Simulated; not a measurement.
# RbZnCl3 (model structure): what the settings do to the optical spectrum, part 2 of 2

How far do the settings move the optical read-outs of RbZnCl3 (model structure)? The cell was made here by substitution or stacking, whether or not such a phase is known. It was built so: All Cd replaced by Zn and Cs replaced by Rb in the Pm-3m structure of CsCdCl3.

DFT, PBE, plane-wave PAW, default files, scalar-relativistic, independent-particle optical response without local fields.

So far, electronic dielectric constant ε∞, mean over x, y and z (by symmetry where fewer were run): step 3 (spectrum) 3.89.

## (5) Norm-conserving files (continued)

Level of this step: DFT, PBE, plane waves, norm-conserving files, scalar-relativistic, independent-particle optical response without local fields.

The runs together. Im ε against photon energy; read off at these points:

| photon energy (eV) | base run | norm-conserving files |
| --- | --- | --- |
| 1.50 | 3.7e-4 | 3.4e-4 |
| 2.00 | 0.475 | 0.471 |
| 2.50 | 0.691 | 0.686 |
| 3.00 | 0.732 | 0.726 |
| 3.50 | 0.770 | 0.762 |
| 4.00 | 0.840 | 0.829 |
| 4.50 | 1.22 | 1.20 |
| 5.00 | 2.30 | 2.26 |
| 5.50 | 2.82 | 2.80 |
| 6.00 | 2.46 | 2.48 |
| 6.50 | 2.27 | 2.26 |
| 7.00 | 2.42 | 2.42 |
| 7.50 | 2.73 | 2.71 |
| 8.00 | 3.52 | 3.54 |
| 8.50 | 4.23 | 4.26 |
| 9.00 | 4.19 | 4.19 |
| 9.35 | 5.04 | 5.05 |
| 9.50 | 4.53 | 4.56 |
| 10.00 | 3.57 | 3.59 |
| 10.50 | 2.79 | 2.80 |
| 11.00 | 2.75 | 2.79 |
| 11.50 | 2.55 | 2.57 |
| 11.90 | 3.69 | 3.71 |
| 12.00 | 3.68 | 3.71 |
| 12.50 | 2.31 | 2.33 |
| 13.00 | 1.96 | 1.99 |
| 13.50 | 1.52 | 1.55 |
| 14.00 | 1.26 | 1.28 |
| 14.50 | 1.50 | 1.53 |
| 15.00 | 1.35 | 1.36 |
| 15.50 | 1.33 | 1.35 |
| 16.00 | 1.70 | 1.72 |
| 16.50 | 2.01 | 2.04 |
| 17.00 | 1.89 | 1.91 |
| 17.50 | 2.14 | 2.18 |
| 18.00 | 1.54 | 1.57 |
| 18.50 | 1.64 | 1.67 |
| 19.00 | 0.979 | 1.01 |
| 19.50 | 0.867 | 0.888 |
| 20.00 | 1.04 | 1.06 |
| 20.50 | 0.581 | 0.597 |
| 21.00 | 0.512 | 0.524 |
| 21.50 | 0.401 | 0.412 |
| 22.00 | 0.457 | 0.471 |

ε∞ goes from 3.89 to 3.90, the least direct gap stays at 1.81 eV, the onset hardly moves (1.844 to 1.846 eV) and the main peak stays at 9.34 eV, at 2.6 times the base run's time.

## (6) All-electron LAPW

The same functional with all electrons and no frozen core.

This step: DFT, PBE, all-electron LAPW, scalar-relativistic, independent-particle optical response without local fields.

The input, input.yaml:

```yaml
crystal:
  lattice:
    - [5.0076526039, 0.0, 0.0]
    - [0.0, 5.0076526039, 0.0]
    - [0.0, 0.0, 5.0076526039]
  atoms:
    - { symbol: Rb, position: [0.0, 0.0, 0.0] }
    - { symbol: Zn, position: [0.5, 0.5, 0.5] }
    - { symbol: Cl, position: [0.5, 0.5, 0.0] }
    - { symbol: Cl, position: [0.5, 0.0, 0.5] }
    - { symbol: Cl, position: [0.0, 0.5, 0.5] }
kpoints:
  mp_grid: { grid: [5, 5, 5] }
scf:
  occupations: { method: fixed }
hamiltonian:
  xc: pbe
  pseudopotentials: { kind: all_electron, lapw: {} }
output:
  optics:
    e_range: [0, 22]
    de: 0.05
    sigma: 0.15
    nscf_kmesh: { grid: [6, 6, 6] }
    bands: { spectra_wanted_up_to: 22 }
```

Started as:

```bash
dft run input.yaml --threads 4 --pin off --max-ram 8192MiB --backend cpu --events-out ev --progress --plain --runs-dir out
```

Numbers of over 12 decimals in the logs are rounded to 6 here.

Log:

```text
[...]
Crystal: 5 atoms, lattice volume = 125.575 Å³
Basis set: ecut = 288.199757 eV, 1365 PW (Γ), exchange–correlation at level 2
Bands: 56, of which v1, the nominal top of the filled ones, is band 46 counted from 1 (45 counted from 0)
[...]
k-points: 10 of 125
[...]
SCF 1 converged in 13 iterations: F = -167676.855898 eV  dr2 = 2.57e-12
[...]
SCF converged after 13 iterations
Free energy (F): -167676.855898 eV
[...]
Fermi energy:    3.945620 eV
[...]
(head of the table of spectra)
# eps_inf(xx yy zz) = 3.877846 3.877846 3.877846
# eps_inf_bands = summed_not_served
# eps_inf_summed_bands(xx yy zz) = 3.877846 3.877846 3.877846
# eps_inf_relative_error = 0.0079
# f_sum_n_eff(xx yy zz) = 35.083502 35.083502 35.083502 of n_electrons = 92.000000
# n_bands = 137
# n_bands_set_by = photon_energy
# valid_up_to_ev = 40.843590
# evaluated_top_ev = 334.650000
```

Wall time 30 s (4 threads of Intel Xeon Platinum 8488C (Sapphire Rapids), shared host); peak memory 1 GiB; 1.9 min of CPU time.

Read-outs, printed or worked out from the files:

```
electronic dielectric constant ε∞, mean over x, y and z (by symmetry where fewer were run) : 3.878
bands summed                                                                               : 137
spectra valid up to                                                                        : 40.84 eV
electrons in the f-sum                                                                     : 35.08
```

The sum runs over mesh points 0.21 Å⁻¹ apart with no interpolation, so peaks are partly noise of the mesh and static values carry its error.

The Im ε has structure finer than the step of the table below, so its rows give means over 1 eV, whole bins alone (the curve runs from 0 to 22 eV). Peaks (eV: height): base run 5.5: 2.83, 9.3: 5.04, 11.9: 3.69, 17.4: 2.15; all-electron LAPW 5.6: 3.36, 7.1: 4.00, 7.8: 3.80, 8.6: 4.74, 9.2: 5.13, 10.1: 4.26, 12.0: 3.76.

The runs together. Im ε against photon energy; means over each step:

| photon energy (eV) | base run | all-electron LAPW |
| --- | --- | --- |
| 1 | 1.3e-5 | 3.8e-4 |
| 2 | 0.386 | 0.315 |
| 3 | 0.732 | 0.890 |
| 4 | 0.875 | 0.877 |
| 5 | 2.20 | 2.07 |
| 6 | 2.47 | 2.47 |
| 7 | 2.44 | 2.52 |
| 8 | 3.50 | 3.37 |
| 9 | 4.39 | 4.45 |
| 10 | 3.40 | 3.44 |
| 11 | 2.60 | 2.64 |
| 12 | 3.22 | 3.17 |
| 13 | 1.93 | 1.94 |
| 14 | 1.36 | 1.37 |
| 15 | 1.35 | 1.34 |
| 16 | 1.70 | 1.73 |
| 17 | 2.01 | 1.97 |
| 18 | 1.70 | 1.75 |
| 19 | 1.11 | 1.09 |
| 20 | 0.917 | 0.900 |
| 21 | 0.493 | 0.460 |

ε∞ goes from 3.89 to 3.88 and the least direct gap stays at 1.81 eV, at 2.0 times the base run's time. This run lacks the estimate for the higher bands; the summed bands alone gave 3.86 in the other. Part of this change is the error of a sum at mesh points without interpolation, not the method.

## (7) Cost and result

Times are for 4 threads of Intel Xeon Platinum 8488C (Sapphire Rapids), shared host. The series side by side:

| no. | run | electronic dielectric constant ε∞, mean over x, y and z (by symmetry where fewer were run) | least direct gap on the mesh (eV) | time | memory (GiB) |
| --- | --- | --- | --- | --- | --- |
| 1 | spectrum | 3.886 | 1.809 | 15 s | 1.1 |
| 2 | sum at the mesh points, 6×6×6 (k not converged) | 3.897 | 1.809 | 5.3 s | 0.57 |
| 3 | norm-conserving files | 3.897 | 1.810 | 38 s | 2.2 |
| 4 | all-electron LAPW (k not converged) | 3.878 | 1.810 | 30 s | 1.0 |

## (8) Outcome

| Quantity | Value |
| --- | --- |
| electronic dielectric constant ε∞, mean over x, y and z (by symmetry where fewer were run) (independent particles) | 3.89 |
| absorption onset, first axis (α over 10⁴ cm⁻¹, or the direct gap if that lies higher) | 1.84 eV |
| main peak of Im epsilon, first axis | 9.34 eV |
| photocurrent from vertical transitions in a film 500 nm thick on a perfect mirror (two passes), AM1.5G, no front reflection, all carriers collected | 17.8 mA/cm² |

In words: ε∞ changes by under 1 % in “all-electron LAPW, against the summed bands alone”, “norm-conserving files” and “sum at the mesh points, 6×6×6”. The absorption coefficient passes 10⁴ cm⁻¹ at 1.84 eV, inside the visible range. Excitons and phonon-assisted transitions are missing, and so are local fields; PBE gaps are as a rule too small, which pulls the onset down and ε∞ up. In the base run ε includes the program's bounded estimate of what the bands above those summed add.

[Logs are printed without paths, hosts, clocks, repeated set-up lines and the standing remarks that a program may print on its own settings, such as how far it seeks lower states.]

[Hosts, paths, dates, database ids (printed as entryN), source tags and the programs' standing remarks are cut or masked in the printed files.]
